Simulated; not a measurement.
# Be2B (Fm-3m): Grüneisen parameters

Wanted: mode Grüneisen parameters of Be2B (Fm-3m).

Main program and level: unnamed code; DFT PBEsol, scalar-relativistic, plane waves, PAW; PAW set soft_1.

Most raw output is cut from this account.

## Step 1: Set-up

The structure is cubic, space group Fm-3m (No. 225). Conventional cell: a = 4.553 Å, b = 4.553 Å, c = 4.553 Å, α = 90.00°, β = 90.00°, γ = 90.00°. Be has 4 B at 1.97 Å nearest. Nearest to B lie 8 Be at 1.97 Å. Farther neighbours are not listed.

As a file:

```cif
data_structure
_symmetry_space_group_name_H-M 'P 1'
_symmetry_Int_Tables_number 1
_cell_length_a 3.2192
_cell_length_b 3.2192
_cell_length_c 3.2192
_cell_angle_alpha 60.000
_cell_angle_beta 60.000
_cell_angle_gamma 60.000
_cell_volume 23.59
loop_
_atom_site_label
_atom_site_type_symbol
_atom_site_fract_x
_atom_site_fract_y
_atom_site_fract_z
_atom_site_occupancy
Be1 Be 0.25000 0.25000 0.25000 1
Be2 Be 0.75000 0.75000 0.75000 1
B3 B 0.00000 0.00000 0.00000 1
```

## Step 2: Phonons on a q mesh

The cell comes from relaxations at this level that are not shown. Stability and thermal properties need the whole zone. Linear response on a 4×4×4 q mesh gives force constants as far as a supercell of that size would.

input.yaml

```yaml
crystal:
  lattice:
    - [0.0, 2.2763530327, 2.2763530327]
    - [2.2763530327, 0.0, 2.2763530327]
    - [2.2763530327, 2.2763530327, 0.0]
  atoms:
    - { symbol: Be, position: [0.25, 0.25, 0.25] }
    - { symbol: Be, position: [0.75, 0.75, 0.75] }
    - { symbol: B, position: [0.0, 0.0, 0.0] }
kpoints:
  mp_grid: { grid: [16, 16, 16] }
hamiltonian:
  xc: pbesol
  pseudopotentials: { kind: paw, paw: { folder: soft_1 }, xc_functional: pbe }
scf:
  occupations: { method: methfessel_paxton, width: 0.2 }
output:
  eigenvalues: true
phonons:
  method: dfpt
  qmesh: [4, 4, 4]
  temperatures: { t_max: 1000, t_step: 50 }
  qpath:
    path:
      - [[0.0, 0.0, 0.0], [0.5, 0.0, 0.5], [0.625, 0.25, 0.625]]
      - [[0.375, 0.375, 0.75], [0.0, 0.0, 0.0], [0.5, 0.5, 0.5], [0.5, 0.25, 0.75], [0.5, 0.0, 0.5]]
    npoints: 10
```

Command:

```sh
dft run input.yaml --threads 4 --pin off --max-ram 10240MiB --backend cpu --events-out ev --progress --plain --runs-dir out
```

Elapsed: 3.5 min, on 4 threads of Arm Neoverse N1, shared host; peak memory 2 GiB.

This step gave:

```yaml
volume_per_atom: 7.864 Å³
gap_on_the_k_mesh: 0 eV
sum_rule_residual_before_enforcement: 2.23e-5 eV/Å²
lowest_frequency_on_the_path: 0 cm⁻¹
point_group: m-3m
highest_frequency_on_the_path_or_at_a_solved_wavevector: 720.7 cm⁻¹
mean_frequency: 521 cm⁻¹
debye_temperature_second_moment: 1000 K
logarithmic_mean_frequency: 500.6 cm⁻¹
highest_optical_mode_at_the_zone_centre_no_lo_to_term: 704.1 cm⁻¹
lowest_optical_zone_centre_mode: 512.1 cm⁻¹
lowest_mode_on_the_q_mesh_acoustic_modes_at_gamma_apart: 220.6 cm⁻¹
zero_point_energy_per_atom: 96.89 meV
heat_capacity_at_300_k: 15.21 J/(mol atoms K)
vibrational_entropy_at_300_k: 8.883 J/(mol atoms K)
```

Frequencies (cm⁻¹) solved at each irreducible wavevector; negative means imaginary. Frequencies by wavevector, by row:

```csv
q in reciprocal lattice units,star,mode 1,mode 2,mode 3,mode 4,mode 5,mode 6,mode 7,mode 8,mode 9
0 0 0,1,0,0,0,512.1,512.1,512.1,704.1,704.1,704.1
0 0 0.25,8,220.6,220.6,360.1,486.5,493.9,493.9,642.4,705.4,705.4
0 0 -0.5,4,331.7,331.7,481.1,481.1,506.1,566.9,662.5,702.7,702.7
0 0.25 0.25,6,285.9,285.9,385.3,469.9,503,503,668.5,690.6,690.6
0 0.25 -0.5,24,382.9,391.4,465.4,465.9,521,548.3,655.2,692.5,697
0 0.25 -0.25,12,329.5,363.9,455.1,488.2,496.5,501.2,654.6,660.4,714.7
0 -0.5 -0.5,3,419.4,419.4,481.3,481.3,482.9,514.3,652.1,686.9,686.9
0.25 -0.5 -0.25,6,413.2,434.7,471.5,471.5,493.2,614.9,660.4,660.4,700.2
```

Symmetry leaves 8 wavevectors to solve. The lowest mode among them, the acoustic zeros apart, lies at q = (0, 0, 0.25) and is real, 221 cm⁻¹.

## Step 3: Relaxing at another volume, volume ratio 0.97

The volume is scaled by 0.97 and held; symmetry leaves nothing to relax, so this is a single point. The modes can then be followed against volume.

input.yaml, the sections that differ from step 2:

```yaml
crystal:
  lattice:
    - [0.0, 2.2533579955, 2.2533579955]
    - [2.2533579955, 0.0, 2.2533579955]
    - [2.2533579955, 2.2533579955, 0.0]
  atoms:
    - { symbol: Be, position: [0.25, 0.25, 0.25] }
    - { symbol: Be, position: [0.75, 0.75, 0.75] }
    - { symbol: B, position: [0.0, 0.0, 0.0] }
output:
  forces: true
  stress: true
  eigenvalues: true
# kpoints, hamiltonian, scf: as in step 2
# phonons: removed
```

Run time: 1 s. Hardware: 4 threads; peak memory 0.3 GiB; 3.3 s of CPU time.

This step gave:

- pressure: 4.741 GPa
- volume per atom: 7.628 Å³

The run ends at a pressure of 4.74 GPa.

## Step 4: Phonons at the other volume, volume ratio 0.97

The phonons are repeated at this volume on the same k and q meshes.

Edit input.yaml of step 3 so:

```diff
@@ -17,4 +17,11 @@
 output:
-  forces: true
-  stress: true
   eigenvalues: true
+phonons:
+  method: dfpt
+  qmesh: [4, 4, 4]
+  temperatures: { t_max: 1000, t_step: 50 }
+  qpath:
+    path:
+      - [[0.0, 0.0, 0.0], [0.5, 0.0, 0.5], [0.625, 0.25, 0.625]]
+      - [[0.375, 0.375, 0.75], [0.0, 0.0, 0.0], [0.5, 0.5, 0.5], [0.5, 0.25, 0.75], [0.5, 0.0, 0.5]]
+    npoints: 10
```

The job ended after 3.4 min (4 threads; peak memory 2 GiB).

Numbers from this step:

```
sum-rule residual before enforcement                    : 1.81e-5 eV/Å²
highest frequency on the path or at a solved wavevector : 751.4 cm⁻¹
mean frequency                                          : 540.6 cm⁻¹
Debye temperature (second moment)                       : 1039 K
logarithmic mean frequency                              : 518.4 cm⁻¹
highest optical mode at the zone centre (no LO-TO term) : 733.8 cm⁻¹
lowest optical zone-centre mode                         : 538.3 cm⁻¹
lowest mode on the q mesh (acoustic modes at Γ apart)   : 224.2 cm⁻¹
zero-point energy per atom                              : 100.5 meV
heat capacity at 300 K                                  : 14.71 J/(mol atoms K)
vibrational entropy at 300 K                            : 8.388 J/(mol atoms K)
```

Frequencies (cm⁻¹) solved at each irreducible wavevector; negative means imaginary. Frequencies by wavevector, by row:

```csv
q in reciprocal lattice units,star,mode 1,mode 2,mode 3,mode 4,mode 5,mode 6,mode 7,mode 8,mode 9
0 0 0,1,0,0,0,538.3,538.3,538.3,733.8,733.8,733.8
0 0 0.25,8,224.2,224.2,370.8,506.5,518.2,518.2,671,735.7,735.7
0 0 -0.5,4,338.1,338.1,503.8,503.8,524.8,581.4,687.1,733.9,733.9
0 0.25 0.25,6,292,292,397.4,489.9,524.3,524.3,695.2,722,722
0 0.25 -0.5,24,392.4,398.9,482.7,484,535.5,568.7,680.4,724.1,729
0 0.25 -0.25,12,334.4,371.3,478.4,501.1,512.8,522,684.5,689.8,746
0 -0.5 -0.5,3,438.1,438.1,489.9,489.9,499,537.7,671.5,720.1,720.1
0.25 -0.5 -0.25,6,430.8,440.2,482.6,482.6,509.9,638.1,688.7,688.7,733.3
```

The highest optical mode at the zone centre (no LO-TO term) is 733.8 cm⁻¹, +29.6 cm⁻¹ against the base run.

## Step 5: Relaxing at another volume, volume ratio 1.03

The volume is scaled by 1.03 and held; symmetry leaves nothing to relax, so this is a single point. The modes can then be followed against volume.

input.yaml, the sections that differ from step 4:

```yaml
crystal:
  lattice:
    - [0.0, 2.2988926473, 2.2988926473]
    - [2.2988926473, 0.0, 2.2988926473]
    - [2.2988926473, 2.2988926473, 0.0]
  atoms:
    - { symbol: Be, position: [0.25, 0.25, 0.25] }
    - { symbol: Be, position: [0.75, 0.75, 0.75] }
    - { symbol: B, position: [0.0, 0.0, 0.0] }
output:
  forces: true
  stress: true
  eigenvalues: true
# kpoints, hamiltonian, scf: as in step 4
# phonons: removed
```

It took 1.1 s on 4 threads; peak memory 0.31 GiB.

This step gave:

```
pressure        : -4.167 GPa
volume per atom : 8.100 Å³
```

The run ends at a pressure of -4.17 GPa.

## Step 6: Phonons at the other volume, volume ratio 1.03

Edit input.yaml of step 5 so:

```diff
@@ -17,4 +17,11 @@
 output:
-  forces: true
-  stress: true
   eigenvalues: true
+phonons:
+  method: dfpt
+  qmesh: [4, 4, 4]
+  temperatures: { t_max: 1000, t_step: 50 }
+  qpath:
+    path:
+      - [[0.0, 0.0, 0.0], [0.5, 0.0, 0.5], [0.625, 0.25, 0.625]]
+      - [[0.375, 0.375, 0.75], [0.0, 0.0, 0.0], [0.5, 0.5, 0.5], [0.5, 0.25, 0.75], [0.5, 0.0, 0.5]]
+    npoints: 10
```

It took 3.7 min on 4 threads; peak memory 2.1 GiB.

This step gave:

```
sum-rule residual before enforcement                    : 3.52e-5 eV/Å²
highest frequency on the path or at a solved wavevector : 691.6 cm⁻¹
mean frequency                                          : 502.2 cm⁻¹
Debye temperature (second moment)                       : 962 K
logarithmic mean frequency                              : 483.4 cm⁻¹
highest optical mode at the zone centre (no LO-TO term) : 675.8 cm⁻¹
lowest optical zone-centre mode                         : 487.0 cm⁻¹
lowest mode on the q mesh (acoustic modes at Γ apart)   : 217.1 cm⁻¹
zero-point energy per atom                              : 93.39 meV
heat capacity at 300 K                                  : 15.70 J/(mol atoms K)
vibrational entropy at 300 K                            : 9.399 J/(mol atoms K)
```

Frequencies (cm⁻¹) solved at each irreducible wavevector; negative means imaginary. Frequencies by wavevector, by row:

```csv
q in reciprocal lattice units,star,mode 1,mode 2,mode 3,mode 4,mode 5,mode 6,mode 7,mode 8,mode 9
0 0 0,1,0,0,0,487,487,487,675.8,675.8,675.8
0 0 0.25,8,217.1,217.1,349.7,467.4,470.6,470.6,614.9,676.4,676.4
0 0 -0.5,4,325.5,325.5,459.2,459.2,488.3,552.1,639.7,672.8,672.8
0 0.25 0.25,6,279.6,279.6,373.8,450.6,482.7,482.7,642.8,660.5,660.5
0 0.25 -0.5,24,373,383.8,448.8,449.2,506.6,529.1,631.5,662.2,666.3
0 0.25 -0.25,12,324.6,356.4,432.6,474.5,481.2,482.2,625.8,632.3,684.7
0 -0.5 -0.5,3,401.4,401.4,467.4,472.9,472.9,491.8,633.5,655,655
0.25 -0.5 -0.25,6,396.2,429.2,460.5,460.5,477.2,592.7,633.5,633.5,668.6
```

The highest optical mode at the zone centre (no LO-TO term) is 675.8 cm⁻¹, -28.4 cm⁻¹ against the base run.

## Step 7: Grüneisen parameters

The Grüneisen parameter of a mode is minus the logarithmic change of its frequency with volume, −d ln ω / d ln V; weighted by heat capacity it gives the expansion.

Numbers from this step:

```yaml
bulk_modulus: 148.4 GPa
```

Phonon branches along the path, in cm⁻¹:

```csv
point,branch 1,branch 2,branch 3,branch 4,branch 5,branch 6,branch 7,branch 8,branch 9
Γ,0,0,0,512,512,512,704,704,704
halfway,286,286,385,470,503,503,668,691,691
X,419,419,481,481,483,514,652,687,687
halfway,422,429,470,470,487,548,651,688,690
U,429,434,439,476,501,576,647,688,698
jump to K,429,434,439,476,501,576,647,688,698
halfway,255,295,412,478,487,489,649,666,721
Γ,0,0,0,512,512,512,704,704,704
halfway,221,221,360,486,494,494,642,705,705
L,332,332,481,481,506,567,662,703,703
halfway,373,394,458,468,538,553,668,676,705
W,413,435,472,472,493,615,660,660,700
halfway,417,446,452,477,488,571,650,682,696
X,419,419,481,481,483,514,652,687,687
```

The same for volume x 0.97:

```csv
point,branch 1,branch 2,branch 3,branch 4,branch 5,branch 6,branch 7,branch 8,branch 9
Γ,0,0,0,538,538,538,734,734,734
X,438,438,490,490,499,538,672,720,720
U,446,448,450,484,517,599,671,720,730
K,446,448,450,484,517,599,671,720,730
Γ,0,0,0,538,538,538,734,734,734
L,338,338,504,504,525,581,687,734,734
W,431,440,483,483,510,638,689,689,733
X,438,438,490,490,499,538,672,720,720
```

The same for volume x 1.03:

```csv
point,branch 1,branch 2,branch 3,branch 4,branch 5,branch 6,branch 7,branch 8,branch 9
Γ,0,0,0,487,487,487,676,676,676
X,401,401,467,473,473,492,634,655,655
U,410,420,432,468,486,555,624,658,667
K,410,420,432,468,486,555,624,658,667
Γ,0,0,0,487,487,487,676,676,676
L,326,326,459,459,488,552,640,673,673
W,396,429,460,460,477,593,634,634,669
X,401,401,467,473,473,492,634,655,655
```

Mode Grueneisen parameter -dln(w)/dln(V), modes matched by rank; at Γ the acoustic branches take the value of a neighbouring point of the path. Mode grüneisen parameters along the path, in :

```csv
point,branch 1,branch 2,branch 3,branch 4,branch 5,branch 6,branch 7,branch 8,branch 9
Γ,0.65,0.65,0.89,1.67,1.67,1.67,1.37,1.37,1.37
halfway,0.72,0.72,1.02,1.39,1.38,1.38,1.31,1.48,1.48
X,1.46,1.46,0.78,0.59,0.90,1.49,0.97,1.58,1.58
halfway,1.47,1.30,0.62,0.59,1.09,1.32,1.03,1.56,1.56
U,1.43,1.05,0.67,0.55,1.01,1.29,1.21,1.52,1.51
jump to K,1.43,1.05,0.67,0.55,1.01,1.29,1.21,1.52,1.51
halfway,0.43,0.57,1.13,1.65,1.27,1.34,1.46,1.50,1.39
Γ,0.16,0.66,0.99,1.67,1.67,1.67,1.37,1.37,1.37
halfway,0.53,0.53,0.97,1.34,1.61,1.61,1.45,1.40,1.40
L,0.63,0.63,1.54,1.54,1.20,0.86,1.19,1.45,1.45
halfway,0.59,0.78,1.33,1.23,0.78,1.26,1.34,1.45,1.48
W,1.39,0.42,0.78,0.78,1.11,1.23,1.39,1.39,1.54
halfway,1.42,1.12,0.66,0.60,1.10,1.30,1.09,1.54,1.55
X,1.46,1.46,0.78,0.59,0.90,1.49,0.97,1.58,1.58
```

(dS/dlnV)/C_V. Table of thermodynamic Grueneisen parameter by temperature:

```csv
temperature (K),thermodynamic Grueneisen parameter
50,0.575
100,0.832
150,0.98
200,1.05
250,1.09
300,1.11
350,1.12
400,1.13
450,1.14
500,1.14
550,1.15
600,1.15
650,1.15
700,1.15
750,1.16
800,1.16
850,1.16
900,1.16
950,1.16
1000,1.16
```

Gamma C_V/(B V) at the static volume. Table of volume expansion by temperature:

```csv
temperature (K),volume expansion (1e-6/K)
50,0.12
100,2.04
150,7.4
200,13.8
250,19.5
300,24.0
350,27.4
400,30.0
450,32.0
500,33.5
550,34.7
600,35.7
650,36.4
700,37.1
750,37.6
800,38
850,38.4
900,38.7
950,38.9
1000,39.2
```

## Step 8: Outcome

```yaml
bulk_modulus: 148 GPa
thermodynamic_grueneisen_parameter_at_300_k: 1.107
volume_expansion_at_300_k_estimated: 23.97 × 10⁻⁶ K⁻¹
```

By this estimate the volume grows by 24.0 × 10⁻⁶ per kelvin at 300 K. The highest optical mode at Γ goes from 734 to 676 cm⁻¹ as the cell grows, a Grüneisen parameter of 1.37. Mode parameters on the path run from 0.16 to 1.7, with a median of 1.3. Branches are matched by rank, so values near crossings are rough. The expansion is the Grüneisen estimate at the static volume, with the static bulk modulus. With no gap, or one that is small against the smearing, the frequencies hang on the k mesh and the smearing, most of all near Kohn anomalies. The phonon runs are without spin polarisation, although the cell has an odd electron count. The PAW files were made for PBE and serve the other functionals too.

[Logs are printed without paths, hosts, clocks, repeated set-up lines and the standing remarks that a program may print on its own settings, such as how far it seeks lower states.]

[Hosts, paths, dates, database ids (printed as entryN), source tags and the programs' standing remarks are cut or masked in the printed files.]
